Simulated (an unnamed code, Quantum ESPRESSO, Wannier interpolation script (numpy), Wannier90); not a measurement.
**MnHg: anisotropy of the anomalous Hall effect**

The moments of MnHg are set along different axes. Does the Hall vector follow them, and does its size change?

Main program and level: unnamed code; PBE, plane waves, spinors with spin–orbit coupling; Wannier interpolation.

## (1) Starting point

Symmetry: P4/mmm, No. 123, tetragonal system. The conventional cell has a = 3.288 Å, b = 3.288 Å, c = 3.313 Å, α = 90.00°, β = 90.00°, γ = 90.00°. Mn has 8 Hg at 2.85 Å nearest. Hg has 8 Mn at 2.85 Å nearest. Farther neighbours are not listed.

The cell is taken from the Crystallography Open Database. 

## (2) The state with spin–orbit coupling, the unnamed code

Without spin–orbit coupling the anomalous Hall conductivity of a collinear magnet vanishes, so the run uses two-component states. It also sets the energy scale for the windows of the Wannier step. With the coupling on, the direction of the moments lowers the symmetry and decides which components may be finite. A path through the zone is solved too, as a test for the model.

Starting order: parallel moments, majority spin along (0.00, 0.00, 1.00).

input.yaml

```yaml
crystal:
  lattice:
    - [3.288, 0.0, 0.0]
    - [0.0, 3.288, 0.0]
    - [0.0, 0.0, 3.313]
  atoms:
    - { symbol: Mn, position: [0.5, 0.5, 0.5], spin: 3.5, spin_axis: [0.0, 0.0, 1.0] }
    - { symbol: Hg, position: [0.0, 0.0, 0.0] }
kpoints:
  mp_grid: { grid: [6, 6, 6] }
  band_path:
    path:
      - [0.0, 0.0, 0.0]
      - [0.0, 0.5, 0.0]
      - [0.5, 0.5, 0.0]
      - [0.0, 0.0, 0.0]
      - [0.0, 0.0, 0.5]
      - [0.0, 0.5, 0.5]
    npoints: 15
scf:
  occupations: { method: fermi_dirac, width: 0.05 }
  n_extra_bands: 19
  max_iter: 120
hamiltonian:
  xc: pbe
  pseudopotentials: { kind: nc_fr }
magnetization:
  noncollinear: true
  spin_orbit: true
basis:
  ecutwfc: 1040.0
output:
  write_bands: true
  eigenvalues: true
checkpoint:
  write: ck
```

The run is started by

```sh
$ dft run input.yaml --threads 2 --pin off --max-ram 6144MiB --backend cpu --events-out ev --progress --plain --runs-dir out
```

Numbers of over 12 decimals in the logs are rounded to 6 here.

Output:

```text
Warning: basis.ecutwfc = 1040 eV is below the records' recommended 1306.14654 eV, and the density's cutoff is lower with it unless basis.ecutrho_ratio is high enough to keep the records' density cutoff: compare with a run at a higher cutoff
scf.n_extra_bands = 19 over 35 filled bands (N_el = 35.0): the run solves 54 bands
Engine: dft, x86_64-unknown-linux-gnu
Pseudopotentials: kind: nc_fr
[...]
k-point 0: bands = [... 31 lower, 14.4161, 14.4612, 17.0053, 17.0337, 18.1574, 18.2095, 18.2302, 20.5929, ... 15 higher]
  k-point 1: bands = [... 31 lower, 14.2529, 14.3588, 16.7669, 16.9072, 17.7087, 17.8760, 18.1572, 18.7597, ... 15 higher]
  k-point 2: bands = [... 31 lower, 13.8943, 14.2387, 14.6912, 15.7187, 16.7001, 17.2281, 17.3667, 18.0489, ... 15 higher]
  k-point 39: bands = [... 31 lower, 14.7413, 14.9731, 15.2176, 17.0501, 17.1716, 18.6517, 18.6588, 20.1254, ... 15 higher]
[key lines of the parts left out:]
SCF converged after 11 iterations
Magnetization: |M| = 3.9757 μB,  M = (+0.0000, +0.0000, +3.9757) μB
Free energy (F): -7503.406643 eV
Fermi energy:    16.705867 eV
```

The job ended after 32 s (2 threads of Intel Xeon 6975P-C (Granite Rapids), shared host; peak memory 0.81 GiB; 63 s of CPU time).

This step gave:

| Item | Value |
| --- | --- |
| Fermi energy | 16.71 eV |
| magnetization | 3.976 μB |

The run ends ferromagnetic, in the typed pattern.

The cutoff lies under the one recommended for these potentials, to save time; total energies need not be converged at it.

## (3) The Wannier set

Hall sums need up to millions of k-points, far too many to solve directly. Wannier functions carry the Hamiltonian from a coarse mesh to any point. States in the frozen window are kept exactly on the mesh, and the wide outer window gives the s and p orbitals states to project on.

Trial orbitals: Mn 4s, Mn 4p, Mn 3d, Hg 6s, Hg 6p and Hg 5d (36 spinor functions). The windows are counted from the Fermi energy of the run before: outer to 36.4 eV above it, frozen to 3.0 eV.

input.yaml, the sections that differ from step 2:

```yaml
kpoints:
  mp_grid: { grid: [6, 6, 6] }
checkpoint:
  read: ck
  post_process_only: true
output:
  wannier:
    kmesh: [4, 4, 4]
    projections:
      - { species: Mn, l: s, shell: 4 }
      - { species: Mn, l: p, shell: 4 }
      - { species: Mn, l: d, shell: 3 }
      - { species: Hg, l: s, shell: 6 }
      - { species: Hg, l: p, shell: 6 }
      - { species: Hg, l: d, shell: 5 }
    seedname: w
    disentanglement:
      window: [6.7, 53.05]
      frozen_window: [6.7, 19.71]
      conv_tol: 1.0e-07
      mix: 0.5
    minimise: true
    conv_tol: 1.0e-05
    max_iter: 1500
    write_tb: true
    ahc: { kmesh: [16, 16, 16], sigma_tolerance_s_per_cm: 25.0 }
# crystal, scf, hamiltonian, magnetization, basis: as in step 2
```

Output:

```text
[...]
Mn: the file doesn't list 4p, so it is added from the neutral free atom
Hg: the file doesn't list 6p, so it is added from the neutral free atom
[...]
Crystal: 2 atoms, lattice volume = 35.817 Å³
Basis set: ecut = 1040 eV, 2761 PW (Γ)
Bands: 54, of which v1, the nominal top of the filled ones, is band 35 counted from 1 (34 counted from 0)
Symmetry: 8 space group operations + 8 with time reversal
[...]
k-point 2: bands = [... 31 lower, 13.8943, 14.2387, 14.6912, 15.7187, 16.7001, 17.2281, 17.3667, 18.0489, ... 15 higher]
  k-point 39: bands = [... 31 lower, 14.7413, 14.9731, 15.2176, 17.0501, 17.1716, 18.6517, 18.6588, 20.1254, ... 15 higher]
Wannier search: line search 1 of at most 1500: gauge-dependent spread (as the search counts it) 16.2045685 Å², largest recent change 5.6e0 Å² and fall left 4.3e-2 Å² against conv_tol 1.0e-5 Å², 0 stops escaped
[key lines of the parts left out:]
Magnetization: |M| = 3.9757 μB,  M = (+0.0000, -0.0000, +3.9757) μB
Free energy (F): -7503.406643 eV
Fermi energy:    16.705867 eV
```

Run time: 94 s. Hardware: 2 threads; peak memory 1.2 GiB.

Numbers from this step:

| Item | Value |
| --- | --- |
| gauge-invariant spread | 25.53 Å² |
| total spread | 31.56 Å² |
| line searches of the spread | 37 |
| subspace iterations | 68 |
| mean miss of frozen states between mesh points | 0.01250 eV |

The run warns that some states missed the solver's threshold; the test on the path below shows whether that reached the model.

## (4) Berry-phase sums

Now the model is summed over the zone. Several meshes show the convergence; the finer ones use the symmetry of the state to skip equivalent points.

A script picks the subspace from the projections, lowers the spread by a short descent, and takes spin and orbital operators from the orthonormalised projections. Pairs of states closer than 0.02 eV are damped in the spin and orbital sums (the key broadening serves the optics alone). Meshes are rounded to multiples of the Wannier mesh, and the results are averaged over the point group, which imposes its zeros and equalities. The tops of the windows are set anew from the energies on the Wannier mesh. The key l_leaves_out drops the listed p shells from the orbital operator. Vectors are given as (σ_yz, σ_zx, σ_xy). The axis is that of the majority spin, which the programs print as a positive magnetization (up less down electrons); the magnetic moment of electrons points against their spin, so papers that count along it give the other sign.

berry.in

```
seed = w
model = projections
fermi_energy = 16.70587
temperature = 300
threads = 2
electrons = 19
moments = 0.000 0.000 3.617  0.000 0.000 0.020
meshes = 20 20 20  44 44 44  64 64 64
reduce_mesh = true
outer_window = 6.7 52.88
frozen_window = 6.7 19.71
subspace_iterations = 15
spread_steps = 150
start = atomic
l_leaves_out = 2 5  # p shells of the metals
broadening = 0.1
plane = -0.5 -0.5 -0.0  1 0 0  0 1 0
plane_points = 61
node_window = 0.2
node_mesh = 14
tight_binding_limit = true
bands_file = bands.tsv
path = 0 0 0  0 0.5 0  0.5 0.5 0  0 0 0  0 0 0.5  0 0.5 0.5
check_window = 1.5
```

The run is started by

```sh
$ python berry.py berry.in
```

Output:

```text
Wannier interpolation of Berry-phase quantities

 bands 92, functions 36, k-points 64 (4 4 4), neighbours 6
 states in the outer window: 66 to 75; frozen: 22 to 26
 subspace: Omega_I = 25.4857 A^2 after 15 iterations; least singular value of the projections 1.17e-01; spread descent 149 steps; share on the trial orbitals 0.9876
 total spread 31.5110 A^2
   n      centre (A)                     spread (A^2)
   1    1.6425    2.3162    1.6571     0.9935
   2    0.9232    1.6448    1.6566     1.0305
   3    1.6437    1.6446    0.9883     0.9886
   4    1.6439    1.6443    0.9327     1.0358
   5    2.3162    1.6455    1.6561     0.9934
   6    2.3648    1.6430    1.6564     1.0305
[...]
sums are averaged over 16 operations of the point group (8 with time reversal)
 Fermi level of the model for 19 electrons at 300 K: 16.6378 eV (-68 meV from the typed one)

 bands on the path within 1.5 eV of the Fermi level: miss against the run's own, r.m.s. 20.7 meV, largest 146 meV (682 levels)
 model ready after 16 s

 anomalous Hall conductivity at the Fermi level (S/cm)
   mesh            T = 0: yz          zx          xy    |  T: yz          zx          xy       seconds   points summed
   20   20   20          0.0         0.0       -34.5  |         0.0         0.0       -25.1       9.0      8000
   44   44   44          0.0         0.0       -33.0  |         0.0         0.0        17.1       8.8      8064
   64   64   64          0.0         0.0        -9.4  |         0.0         0.0         7.1      28.9     25920
 mesh 20 20 20: spin Hall z:xy x:yz y:zx     101.5      -8.0     -52.4; orbital    1005.1    1019.1    1070.0; Nernst   0.000   0.000  -0.507
 mesh 44 44 44: spin Hall z:xy x:yz y:zx     111.7     -21.4     -66.2; orbital    1005.8    1001.4    1043.9; Nernst   0.000   0.000  -0.285
 mesh 64 64 64: spin Hall z:xy x:yz y:zx     111.8     -14.8     -72.5; orbital    1005.0     998.6    1044.0; Nernst   0.000   0.000  -0.191
 without the off-diagonal position elements, mesh 44 44 44, at T:         0.0         0.0        27.7
 largest part removed by the averaging on the shifted mesh 20 20 20 (noise of model and mesh): ahc 14, shc 26, ohc 33

 at the Fermi level, T = 300 K: states below 18.999, density of states 1.313 /eV a cell
 anomalous Nernst conductivity yz zx xy (A/(m K)):     0.000     0.000    -0.191
 plasma energies xx yy zz (eV):    6.005    6.005    5.738
 spin moment of the model (muB):    0.000    0.000    3.997
 orbital moment about the atoms (muB):   0.0000   0.0000   0.0108
 spin Hall conductivity ((hbar/e) S/cm); rows current, columns field
   x         0.0        0.0        0.0
             0.0        0.0      -14.8
             0.0       72.5        0.0
   y         0.0        0.0       14.8
             0.0        0.0        0.0
           -72.5        0.0        0.0
   z         0.0      111.8        0.0
          -111.8        0.0        0.0
             0.0        0.0        0.0
 orbital (atom-centred) Hall conductivity ((hbar/e) S/cm); rows current, columns field
   x         0.0        0.0        0.0
             0.0        0.0      998.6
             0.0    -1044.0        0.0
   y         0.0        0.0     -998.6
             0.0        0.0        0.0
          1044.0        0.0        0.0
   z         0.0     1005.0        0.0
         -1005.0        0.0        0.0
             0.0        0.0        0.0
[...]
curvature map on 61 x 61 points: largest |Omega| x y z (A^2)        1.1        1.1       44.8

 touching points of neighbouring bands within 0.2 eV: 28 found (3 s; the search isn't exhaustive)
    k (fractional)              lower band  E-EF (eV)  Chern number
  -0.2761   0.0874   0.0000       19       0.171 line or unresolved
   0.1167   0.1624   0.1615       18       0.178 line or unresolved
   0.0861  -0.2759   0.0000       19       0.172 line or unresolved
   0.1243  -0.1701  -0.1685       18       0.159 line or unresolved
  -0.2713  -0.0475   0.0000       19       0.165 line or unresolved
  -0.0865  -0.2759   0.0000       19       0.172 line or unresolved
   0.2912   0.1540   0.0000       19       0.166 line or unresolved
   0.1397   0.2871   0.0000       19       0.171 line or unresolved
  -0.1618  -0.1165  -0.1611       18       0.179 line or unresolved
  -0.2694   0.0083   0.0000       19       0.162 line or unresolved
  -0.0070  -0.2693   0.0000       19       0.162 line or unresolved
   0.2997   0.1785   0.0000       19       0.140 line or unresolved
   0.1709   0.2969   0.0000       19       0.149 line or unresolved
   0.0000   0.0000  -0.2616       19       0.151       -1
   0.1706  -0.1247   0.1690       18       0.157 line or unresolved
   0.2803  -0.1112   0.0000       19       0.176 line or unresolved
  -0.1082  -0.1528   0.1537       18       0.198 line or unresolved
  -0.1221   0.2828   0.0000       19       0.174 line or unresolved
   0.2754   0.0830   0.0000       19       0.171 line or unresolved
   0.2739   0.0722   0.0000       19       0.169 line or unresolved
   0.0899   0.2765   0.0000       19       0.172 line or unresolved
   0.1114   0.2804   0.0000       19       0.174 line or unresolved
   0.0858   0.2758   0.0000       19       0.171 line or unresolved
   0.2820   0.1189   0.0000       19       0.176 line or unresolved
  -0.1334   0.2855   0.0000       19       0.172 line or unresolved
   0.3013  -0.1827   0.0000       19       0.134 line or unresolved
   0.0000   0.0000   0.2616       19       0.151       +1
  -0.1069   0.2795   0.0000       19       0.174 line or unresolved

 done after 74 s
```

The job ended after 75 s (2 threads; peak memory 0.33 GiB; 2.2 min of CPU time).

Counting electrons on the dense mesh moves the Fermi energy by -68 meV from the typed one; the mesh and smearing of the self-consistent run and the miss of the model all enter. All sums of the script use the moved value.

The model follows the run's bands within 1.5 eV of the Fermi energy to 21 meV r.m.s. and 146 meV at worst, inside the 50 and 400 meV that were set as limits.

On the meshes from coarse to fine the Hall conductivity along the spin axis at 300 K reads -25, 17 and 7 S/cm. The value is small, and the last step changes it by about 10.

On the meshes from coarse to fine the spin Hall component z:xy at 300 K reads 102, 112 and 112 (hbar/e) S/cm. The last step changes it by under 1 %, so at the Fermi energy the sum has settled for this model.

T = 300 K, mesh [64, 64, 64]. Anomalous Hall conductivity, xy against shift of the Fermi energy, zero at the neutral filling:

| shift of the Fermi energy (eV) | anomalous Hall conductivity, xy (S/cm) |
| --- | --- |
| -1.50 | -157 |
| -1.40 | -181 |
| -1.30 | -221 |
| -1.20 | -237 |
| -1.10 | -268 |
| -1.00 | -294 |
| -0.90 | -354 |
| -0.80 | -395 |
| -0.65 | -340 |
| -0.55 | -261 |
| -0.45 | -250 |
| -0.35 | -186 |
| -0.25 | -105 |
| -0.15 | -48.4 |
| -0.05 | -8.6 |
| 0.00 | 7.1 |
| 0.05 | 19.4 |
| 0.15 | 21.9 |
| 0.25 | -138 |
| 0.35 | -97.3 |
| 0.45 | -225 |
| 0.55 | -289 |
| 0.65 | -369 |
| 0.80 | 223 |
| 0.90 | 455 |
| 1.00 | 124 |
| 1.10 | 117 |
| 1.20 | -6.6 |
| 1.30 | -311 |
| 1.40 | 12.9 |
| 1.50 | 307 |

T = 300 K, mesh [64, 64, 64]. Table of spin Hall conductivity, z:xy by shift of the Fermi energy, zero at the neutral filling:

shift of the Fermi energy (eV), spin Hall conductivity, z:xy ((hbar/e) S/cm) and a bar from the least value:
```
    -1.50        274 ##############################
    -1.40        220 ###########################
    -1.35        192 ##########################
    -1.25        153 ########################
    -1.20        150 #######################
    -1.10        152 ########################
    -1.00        142 #######################
    -0.95        136 #######################
    -0.85        146 #######################
    -0.75        191 ##########################
    -0.70        198 ##########################
    -0.60        174 #########################
    -0.55        167 ########################
    -0.45        166 ########################
    -0.35        155 ########################
    -0.30        149 #######################
    -0.20        138 #######################
    -0.10        127 ######################
    -0.05        120 ######################
     0.00        112 #####################
     0.05        100 #####################
     0.10         84 ####################
     0.20         28 #################
     0.30        -26 ##############
     0.35        -40 #############
     0.45       -133 ########
     0.55       -242 ###
     0.60       -275 #
     0.70       -290 
     0.75       -250 ##
     0.85       -212 ####
     0.95       -166 #######
     1.00       -158 #######
     1.10       -111 ##########
     1.20        -44 #############
     1.25         19 ################
     1.35        -29 ##############
     1.40        -75 ###########
     1.50        -67 ############
```

## (5) Self-consistent run, the unnamed code

The moments are set along another axis, and the chain is run anew.

Starting order: parallel moments, majority spin along (1.00, 0.00, 0.00).

input.yaml, the sections that differ from step 3:

```yaml
crystal:
  lattice:
    - [3.288, 0.0, 0.0]
    - [0.0, 3.288, 0.0]
    - [0.0, 0.0, 3.313]
  atoms:
    - { symbol: Mn, position: [0.5, 0.5, 0.5], spin: 3.5, spin_axis: [1.0, 0.0, 0.0] }
    - { symbol: Hg, position: [0.0, 0.0, 0.0] }
kpoints:
  mp_grid: { grid: [6, 6, 6] }
  band_path:
    path:
      - [0.0, 0.0, 0.0]
      - [0.0, 0.5, 0.0]
      - [0.5, 0.5, 0.0]
      - [0.0, 0.0, 0.0]
      - [0.0, 0.0, 0.5]
      - [0.0, 0.5, 0.5]
    npoints: 15
output:
  write_bands: true
  eigenvalues: true
checkpoint:
  write: ck
# scf, hamiltonian, magnetization, basis: as in step 3
```

The run is started by

```sh
$ dft run input.yaml --threads 2 --pin off --max-ram 6144MiB --backend cpu --events-out ev --progress --plain --runs-dir out
```

Output:

```text
[...]
Crystal: 2 atoms, lattice volume = 35.817 Å³
Basis set: ecut = 1040 eV, 2761 PW (Γ)
Bands: 54, of which v1, the nominal top of the filled ones, is band 35 counted from 1 (34 counted from 0)
Symmetry: 4 space group operations + 4 with time reversal
[...]
k-points: 64 of 216 (time reversal used)
[...]
k-point 0: bands = [... 31 lower, 14.4102, 14.4623, 17.0076, 17.0320, 18.1627, 18.1960, 18.2361, 20.5607, ... 15 higher]
  k-point 1: bands = [... 31 lower, 14.1975, 14.3707, 16.7629, 16.9097, 17.7872, 17.8060, 18.1564, 18.7381, ... 15 higher]
  k-point 2: bands = [... 31 lower, 13.8365, 14.2425, 14.6807, 15.7339, 16.7030, 17.2875, 17.2952, 18.0462, ... 15 higher]
  k-point 63: bands = [... 31 lower, 14.7415, 14.9766, 15.2132, 17.0504, 17.1718, 18.6490, 18.6617, 20.1501, ... 15 higher]
[key lines of the parts left out:]
SCF converged after 11 iterations
Magnetization: |M| = 3.9771 μB,  M = (+3.9771, +0.0000, -0.0000) μB
Free energy (F): -7503.406464 eV
Fermi energy:    16.705150 eV
```

The job ended after 41 s (2 threads; peak memory 0.89 GiB).

Read from the output:

```yaml
fermi_energy: 16.71 eV
magnetization: 3.977 μB
```

The run ends ferromagnetic, in the typed pattern.

## (6) Overlaps and projections

The Wannier step is made anew for this run.

Trial orbitals: Mn 4s, Mn 4p, Mn 3d, Hg 6s, Hg 6p and Hg 5d (36 spinor functions). The windows are counted from the Fermi energy of the run before: outer to 36.4 eV above it, frozen to 3.0 eV.

input.yaml, the sections that differ from step 5:

```yaml
kpoints:
  mp_grid: { grid: [6, 6, 6] }
checkpoint:
  read: ck
  post_process_only: true
output:
  wannier:
    kmesh: [4, 4, 4]
    projections:
      - { species: Mn, l: s, shell: 4 }
      - { species: Mn, l: p, shell: 4 }
      - { species: Mn, l: d, shell: 3 }
      - { species: Hg, l: s, shell: 6 }
      - { species: Hg, l: p, shell: 6 }
      - { species: Hg, l: d, shell: 5 }
    seedname: w
    disentanglement:
      window: [6.7, 53.05]
      frozen_window: [6.7, 19.71]
      conv_tol: 1.0e-07
      mix: 0.5
    minimise: true
    conv_tol: 1.0e-05
    max_iter: 1500
    write_tb: true
    ahc: { kmesh: [16, 16, 16], sigma_tolerance_s_per_cm: 50.0 }
# crystal, scf, hamiltonian, magnetization, basis: as in step 5
```

Output:

```text
[...]
Mn: the file doesn't list 4p, so it is added from the neutral free atom
Hg: the file doesn't list 6p, so it is added from the neutral free atom
[...]
Crystal: 2 atoms, lattice volume = 35.817 Å³
Basis set: ecut = 1040 eV, 2761 PW (Γ)
Bands: 54, of which v1, the nominal top of the filled ones, is band 35 counted from 1 (34 counted from 0)
Symmetry: 4 space group operations + 4 with time reversal
[...]
k-point 0: bands = [... 31 lower, 14.4102, 14.4623, 17.0076, 17.0320, 18.1627, 18.1960, 18.2361, 20.5607, ... 15 higher]
  k-point 1: bands = [... 31 lower, 14.1975, 14.3707, 16.7629, 16.9097, 17.7872, 17.8060, 18.1564, 18.7381, ... 15 higher]
  k-point 2: bands = [... 31 lower, 13.8365, 14.2425, 14.6807, 15.7339, 16.7030, 17.2875, 17.2952, 18.0462, ... 15 higher]
  k-point 63: bands = [... 31 lower, 14.7415, 14.9766, 15.2132, 17.0504, 17.1718, 18.6490, 18.6617, 20.1501, ... 15 higher]
[...]
[key lines of the parts left out:]
Magnetization: |M| = 3.9771 μB,  M = (+3.9771, +0.0000, -0.0000) μB
Free energy (F): -7503.406464 eV
Fermi energy:    16.705150 eV
```

It took 2 min on 2 threads; peak memory 1.2 GiB; 4 min of CPU time.

Numbers from this step:

| Quantity | Value |
| --- | --- |
| gauge-invariant spread | 25.54 Å² |
| total spread | 31.57 Å² |
| line searches of the spread | 32 |
| subspace iterations | 68 |
| mean miss of frozen states between mesh points | 0.01251 eV |

The run warns that some states missed the solver's threshold; the test on the path below shows whether that reached the model.

[end of part 1 of 2]

[Logs and program files are shortened in this print: banners, set-up blocks, solver, clock and traceback lines can be left out without a mark of their own.]

[Logs are printed without paths, hosts, clocks, repeated set-up lines and the standing remarks that a program may print on its own settings, such as how far it seeks lower states.]

[Hosts, paths, dates, database ids (printed as entryN), source tags and the programs' standing remarks are cut or masked in the printed files.]

[Where a cell is said to come from a database of computed structures, the database is the Materials Project.]

[Lattice constants of own cells that a recipe calls measured were typed without a cited source.]

[This study's Quantum ESPRESSO runs used version 7.5.]
